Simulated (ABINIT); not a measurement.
# A GW chain in ABINIT: MgTe (F-43m), part 2 of 3

Wanted: ground state, empty states, screening and self-energy for MgTe (F-43m).

ABINIT 10.8.3; LDA and many-body steps on it, plane waves. Known limits of the many-body steps: not at the basis limit; no spin-orbit coupling.

So far. Step 2 (Ground state): The gap is direct, at Γ.

## Step 3: Bands along the symmetry lines

Level of this step: DFT, LDA, plane waves, norm-conserving pseudopotentials (ABINIT).

The cheap functional maps the bands first; the places of the edges decide which points the dearer methods must see.

run.abi reads:

```
acell 3*1.0 Angstrom
rprim 
  0.000000000000 3.231998823900 3.231998823900
  3.231998823900 0.000000000000 3.231998823900
  3.231998823900 3.231998823900 0.000000000000
ntypat 2
znucl 12 52
natom 2
typat 1 2
xred 
  0.000000000000 0.000000000000 0.000000000000
  0.750000000000 0.750000000000 0.750000000000
pp_dirpath "pseudos"
pseudos "Mg.upf, Te.upf"
ecut 39
iscf -2
irdden 1
kptopt 0
nkpt 50
kpt 
  0.00000000 0.00000000 0.00000000
  -0.06250000 -0.06250000 0.00000000
  -0.12500000 -0.12500000 0.00000000
  -0.18750000 -0.18750000 0.00000000
  -0.25000000 -0.25000000 0.00000000
  -0.31250000 -0.31250000 0.00000000
  -0.37500000 -0.37500000 0.00000000
  -0.43750000 -0.43750000 0.00000000
  -0.50000000 -0.50000000 0.00000000
  -0.48437500 -0.48437500 0.03125000
  -0.46875000 -0.46875000 0.06250000
  -0.45312500 -0.45312500 0.09375000
  -0.43750000 -0.43750000 0.12500000
  -0.42187500 -0.42187500 0.15625000
  -0.40625000 -0.40625000 0.18750000
  -0.39062500 -0.39062500 0.21875000
  -0.37500000 -0.37500000 0.25000000
  -0.37500000 0.00000000 0.37500000
  -0.32812500 0.00000000 0.32812500
  -0.28125000 0.00000000 0.28125000
  -0.23437500 0.00000000 0.23437500
  -0.18750000 0.00000000 0.18750000
  -0.14062500 0.00000000 0.14062500
  -0.09375000 0.00000000 0.09375000
  -0.04687500 0.00000000 0.04687500
  0.00000000 0.00000000 0.00000000
  0.00000000 0.00000000 0.06250000
  0.00000000 0.00000000 0.12500000
  0.00000000 0.00000000 0.18750000
  0.00000000 0.00000000 0.25000000
  0.00000000 0.00000000 0.31250000
  0.00000000 0.00000000 0.37500000
  0.00000000 0.00000000 0.43750000
  -0.00000000 -0.00000000 0.50000000
  -0.06250000 -0.03125000 0.46875000
  -0.12500000 -0.06250000 0.43750000
  -0.18750000 -0.09375000 0.40625000
  -0.25000000 -0.12500000 0.37500000
  -0.31250000 -0.15625000 0.34375000
  -0.37500000 -0.18750000 0.31250000
  -0.43750000 -0.21875000 0.28125000
  -0.50000000 -0.25000000 0.25000000
  -0.50000000 -0.28125000 0.21875000
  -0.50000000 -0.31250000 0.18750000
  -0.50000000 -0.34375000 0.15625000
  -0.50000000 -0.37500000 0.12500000
  -0.50000000 -0.40625000 0.09375000
  -0.50000000 -0.43750000 0.06250000
  -0.50000000 -0.46875000 0.03125000
  -0.50000000 -0.50000000 0.00000000
istwfk *1
nband 24
nbdbuf 2
tolwfr 1e-08
nstep 40
prtwf 0
prtvol 0
indata_prefix "in"
outdata_prefix "out"
tmpdata_prefix "tmp"
```

Launch:

```sh
> OMP_NUM_THREADS=1 mpirun -n 8 abinit run.abi > log
```

Numbers of over 12 decimals in the logs are rounded to 6 here.

What it wrote:

```text
.Version 10.8.3 of ABINIT. v10.8.2 released Aug 2026.

 Symmetries : space group F-4 3 m (#216); Bravais cF (face-center cubic)
[... echo of the input left out ...]
== DATASET  1 ==================================================================
-   mpi_nproc: 8, omp_nthreads: 1 (-1 if OMP is not activated)

--- !DatasetInfo
iteration_state: {dtset: 1, }
dimensions: {natom: 2, nkpt: 50, mband: 24, nsppol: 1, nspinor: 1, nspden: 1, mpw: 5346, }
cutoff_energies: {ecut:  39.0, pawecutdg:  -1.0, }
electrons: {nelect:   3.40000000E+01, charge:   0.00000000E+00, occopt:   1.00000000E+00, tsmear:   1.00000000E-02, }

 Real(R)+Recip(G) space primitive vectors, cartesian coordinates (Bohr,Bohr^-1):
 R(1)=  0.0000000  6.1075926  6.1075926  G(1)= -0.0818653  0.0818653  0.0818653
 R(2)=  6.1075926  0.0000000  6.1075926  G(2)=  0.0818653 -0.0818653  0.0818653
 R(3)=  6.1075926  6.1075926  0.0000000  G(3)=  0.0818653  0.0818653 -0.0818653
 Unit cell volume ucvol=  4.5565924E+02 bohr^3
 Angles (23,13,12)=  6.00000000E+01  6.00000000E+01  6.00000000E+01 degrees

 getcut: wavevector=  0.0000  0.0000  0.0000  ngfft=  50  50  50
         ecut(hartree)=     39.000   => boxcut(ratio)=   2.05997

--- Pseudopotential description ------------------------------------------------
- Mg Generated using ONCVPSP code by D. R. Hamann
- 12.00000  10.00000  180309                  znucl, zion, pspdat
12 -1012 1 -1 1510                            pspcod,pspxc,lmax,lloc,mmax
     nproj     2     2     0
  pspatm : epsatm=    9.23542517
         --- l  ekb(1:nproj) -->
             0    2.239033   -0.828749
             1   -6.545315   -2.523783
 pspatm: atomic psp has been read  and splines computed

- Te Generated using ONCVPSP code by D. R. Hamann
- 52.00000  24.00000  180309                  znucl, zion, pspdat
12 -1012 2 -1 1278                            pspcod,pspxc,lmax,lloc,mmax
     nproj     2     2     2
  pspatm : epsatm=   29.40961451
         --- l  ekb(1:nproj) -->
             0    9.069423   -0.372756
[...]
pspatm: atomic psp has been read  and splines computed

--------------------------------------------------------------------------------

================================================================================
 prteigrs : about to open file out_EIG
 Non-SCF case, kpt    1 (  0.00000  0.00000  0.00000), residuals and eigenvalues=
  8.57E-09  1.25E-09  3.46E-09  6.77E-09  2.27E-09  2.89E-09  4.00E-09  7.42E-09
  1.58E-09  2.49E-09  8.83E-09  3.16E-09  6.99E-09  4.57E-09  2.35E-09  4.43E-09
  7.50E-09  3.40E-09  1.42E-09  2.07E-09  2.25E-09  1.08E-09  2.80E-09  2.62E-09
 -5.6904E+00 -3.8599E+00 -3.8599E+00 -3.8599E+00 -2.6438E+00 -1.4465E+00
 -1.4465E+00 -1.4465E+00 -1.1947E+00 -1.1947E+00 -1.1947E+00 -1.1944E+00
 -1.1944E+00 -2.8613E-01  9.1599E-02  9.1599E-02  9.1599E-02  1.7168E-01
[...]
Non-SCF case, kpt    2 ( -0.06250 -0.06250  0.00000), residuals and eigenvalues=
[...]
Non-SCF case, kpt    3 ( -0.12500 -0.12500  0.00000), residuals and eigenvalues=
[...]
Non-SCF case, kpt   49 ( -0.50000 -0.46875  0.03125), residuals and eigenvalues=
[...]
Non-SCF case, kpt   50 ( -0.50000 -0.50000  0.00000), residuals and eigenvalues=
[...]
-1.1947E+00 -2.5773E-01 -2.1259E-02  4.8053E-02  4.8053E-02  1.9168E-01
  2.1784E-01  4.4032E-01  4.4032E-01  4.4513E-01  5.1288E-01  5.1288E-01

--- !ResultsGS
iteration_state: {dtset: 1, }
comment   : Summary of ground state results
lattice_vectors:
- [  0.0000000,   6.1075926,   6.1075926, ]
- [  6.1075926,   0.0000000,   6.1075926, ]
- [  6.1075926,   6.1075926,   0.0000000, ]
lattice_lengths: [   8.63744,    8.63744,    8.63744, ]
lattice_angles: [ 60.000,  60.000,  60.000, ] # degrees, (23, 13, 12)
lattice_volume:   4.5565924E+02
convergence: {deltae:  0.000E+00, res2:  0.000E+00, residm:  9.991E-09, diffor:  0.000E+00, }
etotal    :  -3.40295117E+02
entropy   :   0.00000000E+00
fermie    :   9.15993920E-02
cartesian_stress_tensor: null
pressure_GPa: null
xred      :
- [  0.0000E+00,   0.0000E+00,   0.0000E+00, Mg]
- [  7.5000E-01,   7.5000E-01,   7.5000E-01, Te]
cartesian_forces: null
force_length_stats: {min: null, max: null, mean: null, }

 Integrated electronic density in atomic spheres:
 ------------------------------------------------
 Atom  Sphere_radius  Integrated_density
[...]
================================================================================

 ----iterations are completed or convergence reached----

 Mean square residual over all n,k,spin=   40.971E-10; max=  99.912E-10
 reduced coordinates (array xred) for    2 atoms
       0.000000000000      0.000000000000      0.000000000000
       0.750000000000      0.750000000000      0.750000000000

 cartesian coordinates (angstrom) at end:
    1      0.000000     0.000000     0.000000
    2      4.847998     4.847998     4.847998
 length scales=  1.889726125908  1.889726125908  1.889726125908 bohr
              =  1.000000000000  1.000000000000  1.000000000000 angstroms
 prteigrs : about to open file out_EIG
 Eigenvalues (hartree) for nkpt=  50  k points:
 kpt#   1, nband= 24, wtk=  1.00000, kpt=  0.0000  0.0000  0.0000 (reduced coord)
[...]
kpt#   2, nband= 24, wtk=  1.00000, kpt= -0.0625 -0.0625  0.0000 (reduced coord)
[...]
kpt#   3, nband= 24, wtk=  1.00000, kpt= -0.1250 -0.1250  0.0000 (reduced coord)
[...]
kpt#  49, nband= 24, wtk=  1.00000, kpt= -0.5000 -0.4687  0.0313 (reduced coord)
[...]
kpt#  50, nband= 24, wtk=  1.00000, kpt= -0.5000 -0.5000  0.0000 (reduced coord)
[...]
-1.19503   -1.19503   -1.19498   -1.19468   -1.19466   -0.25773   -0.02126    0.04805
   0.04805    0.19168    0.21784    0.44032    0.44032    0.44513    0.51288    0.51288

== END DATASET(S) ==============================================================
================================================================================

 -outvars: echo values of variables after computation  --------
            nband          24
             nkpt          50
          spgroup         216
 [... the other variables as echoed above ...]

 Calculation completed.
```

Elapsed: 15 s, on 8 MPI ranks of Arm Neoverse V1, shared host; peak memory 0.62 GiB.

Numbers from this step:

| Item | Value |
| --- | --- |
| gap | 2.179 eV |
| k of the valence top | 0, 0, 0 |
| k of the conduction bottom | 0, 0, 0 |
| least direct gap | 2.179 eV |

The gap is 2.179 eV, as in the run before at this level.

Electronic bands along the path, in eV, zero at the top of the highest filled band:

```tsv
point	band 14	band 15	band 16	band 17	band 18	band 19	band 20	band 21
Γ	-10.28	0.00	0.00	0.00	2.18	5.41	5.41	5.41
halfway	-9.93	-1.95	-0.68	-0.68	3.85	4.07	6.67	7.00
X	-9.51	-3.07	-1.19	-1.19	2.72	3.44	9.49	9.49
halfway	-9.50	-3.00	-1.49	-1.13	2.97	3.88	8.83	8.87
U	-9.52	-2.82	-1.96	-0.96	3.34	5.12	7.79	7.87
jump to K	-9.52	-2.82	-1.96	-0.96	3.34	5.12	7.79	7.87
halfway	-9.90	-2.20	-1.01	-0.22	4.13	5.24	5.83	5.98
Γ	-10.28	0.00	0.00	0.00	2.18	5.41	5.41	5.41
halfway	-10.01	-2.01	-0.23	-0.23	3.28	5.74	5.74	5.96
L	-9.70	-3.25	-0.42	-0.42	3.06	5.47	5.47	7.17
halfway	-9.60	-2.97	-1.48	-0.78	4.21	4.77	6.61	7.14
W	-9.50	-2.71	-1.89	-1.46	4.48	5.54	6.08	6.32
halfway	-9.50	-2.93	-1.51	-1.33	3.38	4.15	7.74	8.12
X	-9.51	-3.07	-1.19	-1.19	2.72	3.44	9.49	9.49
```

The electronic bands as a text plot (rows in eV, shown from -8.0 to 6.6 only):

```
    6.3 |    +              ++++             ++      +++++++
    5.7 | +++              +++++++++++  +++++++++++++    ++
    5.1 |++++             +     +++++++++++       ++++ ++  ++
    4.5 |    +           +    ++                      ++++++
    3.9 |    ++++++    ++  +++  +++                  +      ++++
    3.3 |  ++   +++++++ +++        ++      ++++++++++        ++ +
    2.7 | +        +++++             +  +++                    ++
    2.1 |+                            ++
    1.5 |
    0.8 |
    0.2 |**                        ******
   -0.4 | ****              **********  **************
   -1.0 |  ** **************    *  **    **         *****     ***
   -1.6 |    *         ***  **** **        *          *********
   -2.2 |     ****        **    *           *            *
   -2.8 |         **************             ***     ************
   -3.4 |                                       *****
   -4.0 |
   -4.6 |
   -5.3 |
   -5.9 |
   -6.5 |
   -7.1 |
   -7.7 |
         Γ           X  U|K            Γ         L        W     X
```

## Step 4: Empty states on the mesh, 4×4×4 mesh, 67 bands

The sums over transitions need many empty states on a uniform mesh; this step solves for them.

run.abi reads:

```
acell 3*1.0 Angstrom
rprim 
  0.000000000000 3.231998823900 3.231998823900
  3.231998823900 0.000000000000 3.231998823900
  3.231998823900 3.231998823900 0.000000000000
ntypat 2
znucl 12 52
natom 2
typat 1 2
xred 
  0.000000000000 0.000000000000 0.000000000000
  0.750000000000 0.750000000000 0.750000000000
pp_dirpath "pseudos"
pseudos "Mg.upf, Te.upf"
ecut 39
ngkpt 4 4 4
nshiftk 1
shiftk 0 0 0
kptopt 1
chksymbreak 0
iscf -2
irdden 1
istwfk *1
nband 67
nbdbuf 6
tolwfr 1e-09
nstep 60
prtvol 0
indata_prefix "in"
outdata_prefix "out"
tmpdata_prefix "tmp"
```

What it wrote:

```text
.Version 10.8.3 of ABINIT. v10.8.2 released Aug 2026.

 Symmetries : space group F-4 3 m (#216); Bravais cF (face-center cubic)
[... echo of the input left out ...]
== DATASET  1 ==================================================================
-   mpi_nproc: 8, omp_nthreads: 1 (-1 if OMP is not activated)

--- !DatasetInfo
iteration_state: {dtset: 1, }
dimensions: {natom: 2, nkpt: 8, mband: 67, nsppol: 1, nspinor: 1, nspden: 1, mpw: 5346, }
cutoff_energies: {ecut:  39.0, pawecutdg:  -1.0, }
electrons: {nelect:   3.40000000E+01, charge:   0.00000000E+00, occopt:   1.00000000E+00, tsmear:   1.00000000E-02, }

 Real(R)+Recip(G) space primitive vectors, cartesian coordinates (Bohr,Bohr^-1):
 R(1)=  0.0000000  6.1075926  6.1075926  G(1)= -0.0818653  0.0818653  0.0818653
 R(2)=  6.1075926  0.0000000  6.1075926  G(2)=  0.0818653 -0.0818653  0.0818653
 R(3)=  6.1075926  6.1075926  0.0000000  G(3)=  0.0818653  0.0818653 -0.0818653
 Unit cell volume ucvol=  4.5565924E+02 bohr^3
 Angles (23,13,12)=  6.00000000E+01  6.00000000E+01  6.00000000E+01 degrees

 getcut: wavevector=  0.0000  0.0000  0.0000  ngfft=  50  50  50
         ecut(hartree)=     39.000   => boxcut(ratio)=   2.05997

--- Pseudopotential description ------------------------------------------------
- Mg Generated using ONCVPSP code by D. R. Hamann
- 12.00000  10.00000  180309                  znucl, zion, pspdat
12 -1012 1 -1 1510                            pspcod,pspxc,lmax,lloc,mmax
     nproj     2     2     0
  pspatm : epsatm=    9.23542517
         --- l  ekb(1:nproj) -->
             0    2.239033   -0.828749
             1   -6.545315   -2.523783
 pspatm: atomic psp has been read  and splines computed

- Te Generated using ONCVPSP code by D. R. Hamann
- 52.00000  24.00000  180309                  znucl, zion, pspdat
12 -1012 2 -1 1278                            pspcod,pspxc,lmax,lloc,mmax
     nproj     2     2     2
  pspatm : epsatm=   29.40961451
         --- l  ekb(1:nproj) -->
             0    9.069423   -0.372756
[...]
pspatm: atomic psp has been read  and splines computed

--------------------------------------------------------------------------------

================================================================================
 prteigrs : about to open file out_EIG
 Non-SCF case, kpt    1 (  0.00000  0.00000  0.00000), residuals and eigenvalues=
  4.49E-10  6.81E-10  6.37E-10  8.71E-10  5.43E-10  8.72E-11  1.79E-10  4.18E-10
  3.11E-10  1.27E-10  7.18E-10  3.81E-10  8.50E-10  7.21E-10  1.24E-10  1.53E-10
  3.28E-10  3.92E-10  2.55E-10  2.79E-10  8.63E-10  2.85E-10  2.83E-10  6.96E-10
[...]
-5.6904E+00 -3.8599E+00 -3.8599E+00 -3.8599E+00 -2.6438E+00 -1.4465E+00
 -1.4465E+00 -1.4465E+00 -1.1947E+00 -1.1947E+00 -1.1947E+00 -1.1944E+00
 -1.1944E+00 -2.8613E-01  9.1599E-02  9.1599E-02  9.1599E-02  1.7168E-01
[...]
1.3142E+00  1.3142E+00  1.3142E+00  1.3530E+00  1.3530E+00  1.3530E+00
  1.3664E+00  1.3664E+00  1.3664E+00  1.4515E+00  1.5081E+00  1.5081E+00
  1.5109E+00
 prteigrs : prtvol=0 or 1, do not print more k-points.

--- !ResultsGS
iteration_state: {dtset: 1, }
comment   : Summary of ground state results
lattice_vectors:
- [  0.0000000,   6.1075926,   6.1075926, ]
- [  6.1075926,   0.0000000,   6.1075926, ]
- [  6.1075926,   6.1075926,   0.0000000, ]
lattice_lengths: [   8.63744,    8.63744,    8.63744, ]
lattice_angles: [ 60.000,  60.000,  60.000, ] # degrees, (23, 13, 12)
lattice_volume:   4.5565924E+02
convergence: {deltae:  0.000E+00, res2:  0.000E+00, residm:  9.997E-10, diffor:  0.000E+00, }
etotal    :  -3.40295117E+02
entropy   :   0.00000000E+00
fermie    :   9.15993920E-02
cartesian_stress_tensor: null
pressure_GPa: null
xred      :
- [  0.0000E+00,   0.0000E+00,   0.0000E+00, Mg]
- [  7.5000E-01,   7.5000E-01,   7.5000E-01, Te]
cartesian_forces: null
force_length_stats: {min: null, max: null, mean: null, }

 Integrated electronic density in atomic spheres:
 ------------------------------------------------
 Atom  Sphere_radius  Integrated_density
[...]
================================================================================

 ----iterations are completed or convergence reached----

 Mean square residual over all n,k,spin=   44.425E-11; max=  99.973E-11
 reduced coordinates (array xred) for    2 atoms
[...]
0.750000000000      0.750000000000      0.750000000000

 cartesian coordinates (angstrom) at end:
    1      0.000000     0.000000     0.000000
    2      4.847998     4.847998     4.847998
 length scales=  1.889726125908  1.889726125908  1.889726125908 bohr
              =  1.000000000000  1.000000000000  1.000000000000 angstroms
 prteigrs : about to open file out_EIG
 Eigenvalues (hartree) for nkpt=   8  k points:
 kpt#   1, nband= 67, wtk=  0.01563, kpt=  0.0000  0.0000  0.0000 (reduced coord)
[...]
1.26893    1.30038    1.30038    1.30038    1.31239    1.31239    1.31421    1.31421
   1.31421    1.35296    1.35296    1.35296    1.36644    1.36644    1.36644    1.45150
   1.50805    1.50813    1.51087
 prteigrs : prtvol=0 or 1, do not print more k-points.

== END DATASET(S) ==============================================================
================================================================================

 -outvars: echo values of variables after computation  --------
            nband          67
             nkpt           8
          spgroup         216
 [... the other variables as echoed above ...]

 Calculation completed.
```

It took 9.5 s on 8 MPI ranks; peak memory 0.59 GiB.

Numbers from this step:

```yaml
gap: 2.179 eV
k_of_the_valence_top: 0, 0, 0
k_of_the_conduction_bottom: 0, 0, 0
least_direct_gap: 2.179 eV
k_points_computed: 8
lowest_point_of_the_top_converged_band_above_the_valence_top: 34.69 eV
```

On this mesh the gap is 2.179 eV.

## Step 5: Screening, 4×4×4 mesh, 61 bands, screening to 106.1 eV

The RPA dielectric matrix is built and inverted for each q.

This step: RPA screening on LDA, plane waves, norm-conserving pseudopotentials.

run.abi, as its differences from that of step 4:

```diff
@@ -20,10 +20,11 @@
 chksymbreak 0
-iscf -2
-irdden 1
 istwfk *1
-nband 67
-nbdbuf 6
-tolwfr 1e-09
-nstep 60
-prtvol 0
+occopt 1
+irdwfk 1
+optdriver 3
+nband 61
+ecuteps 3.9
+inclvkb 2
+awtr 1
+symchi 1
 indata_prefix "in"
```

What it wrote:

```text
.Version 10.8.3 of ABINIT. v10.8.2 released Aug 2026.

 Symmetries : space group F-4 3 m (#216); Bravais cF (face-center cubic)
[... echo of the input left out ...]
== DATASET  1 ==================================================================
-   mpi_nproc: 8, omp_nthreads: 1 (-1 if OMP is not activated)

--- !DatasetInfo
iteration_state: {dtset: 1, }
dimensions: {natom: 2, nkpt: 8, mband: 61, nsppol: 1, nspinor: 1, nspden: 1, mpw: 5346, }
cutoff_energies: {ecut:  39.0, pawecutdg:  -1.0, }
electrons: {nelect:   3.40000000E+01, charge:   0.00000000E+00, occopt:   1.00000000E+00, tsmear:   1.00000000E-02, }

 SCREENING: Calculation of the susceptibility and dielectric matrices

 Based on a program developped by R.W. Godby, V. Olevano, G. Onida, and L. Reining.
 Incorporated in ABINIT by V. Olevano, G.-M. Rignanese, and M. Torrent.
.Using double precision arithmetic ; gwpc =  8

[... cell and pseudopotentials left out ...]
--------------------------------------------------------------------------------

 ==== K-mesh for the wavefunctions ====
 Number of points in the irreducible wedge :     8
[... list of points left out ...]
 Together with 24 symmetry operations and time-reversal symmetry
 yields    64 points in the full Brillouin Zone.

 ==== Q-mesh for the screening function ====
 Number of points in the irreducible wedge :     8
[... list of points left out ...]
 Together with 24 symmetry operations and time-reversal symmetry
 yields    64 points in the full Brillouin Zone.

 setmesh: FFT mesh size selected  =    32x   32x   32
          total number of points  =        32768

 vcoul_init : cutoff-mode = AUXILIARY_FUNCTION
 q-points for optical limit:   1
     1)      0.000010    0.000020    0.000030

- screening: taking advantage of time-reversal symmetry
- Maximum band index for partially occupied states nbvw = 17
- Remaining bands to be divided among processors   nbcw = 44
- Number of bands treated by each node ~5

 Number of electrons calculated from density =   34.0000; Expected =   34.0000
 average of density, n =  0.074617
 r_s =    1.4735
 omega_plasma =   26.3497 [eV]

 calculating chi0 at frequencies [eV] :
  1    0.000000E+00    0.000000E+00
  2    0.000000E+00    2.634966E+01

--------------------------------------------------------------------------------
  q-point number  1        q = ( 0.000000, 0.000000, 0.000000) [r.l.u.]
--------------------------------------------------------------------------------
[... chi0 elements left out ...]
 For q-point:  0.000010 0.000020 0.000030
  dielectric constant =   6.5791
  dielectric constant without local fields =   7.7351

  Average fulfillment of the sum rule on Im[epsilon] for q-point    1 :     32.40  [%]
[... wings left out ...]
  q-point number  2        q = ( 0.250000, 0.000000, 0.000000) [r.l.u.]
--------------------------------------------------------------------------------
[... chi0 elements left out ...]
  Average fulfillment of the sum rule on Im[epsilon] for q-point    2 :     41.00  [%]

 [... 6 further q-points ...]
```

It took 12 s on 8 MPI ranks; peak memory 1.6 GiB.

Numbers from this step:

```
ε∞ with local fields, on this mesh, along the program's q direction : 6.579
the same without local fields                                       : 7.735
plasma frequency                                                    : 26.35 eV
plane waves in the screening matrix                                 : 169
```

Local fields lower ε∞ by 15 %.

(Part 2 of 3 ends here.)

[Paths, hosts, dates, memory and timing lines, banners, echoed tables and standing remarks are left out of the program output.]

[Logs are printed without paths, hosts, clocks, repeated set-up lines and the standing remarks that a program may print on its own settings, such as how far it seeks lower states.]

[Runs of the session that timed out or met a known fault of the program may be left out.]

[Hosts, paths, dates, database ids (printed as entryN), source tags and the programs' standing remarks are cut or masked in the printed files.]

[G0W0 gaps are taken among the corrected bands and points alone; a level outside them can change the order at an edge.]

[Where the unnamed code stands beside ABINIT at settings called matched, ABINIT's density can come from a denser mesh and the files from another edition; pairs whose starting gaps differed by over 0.03 eV were left out, so agreement reads better than it is.]
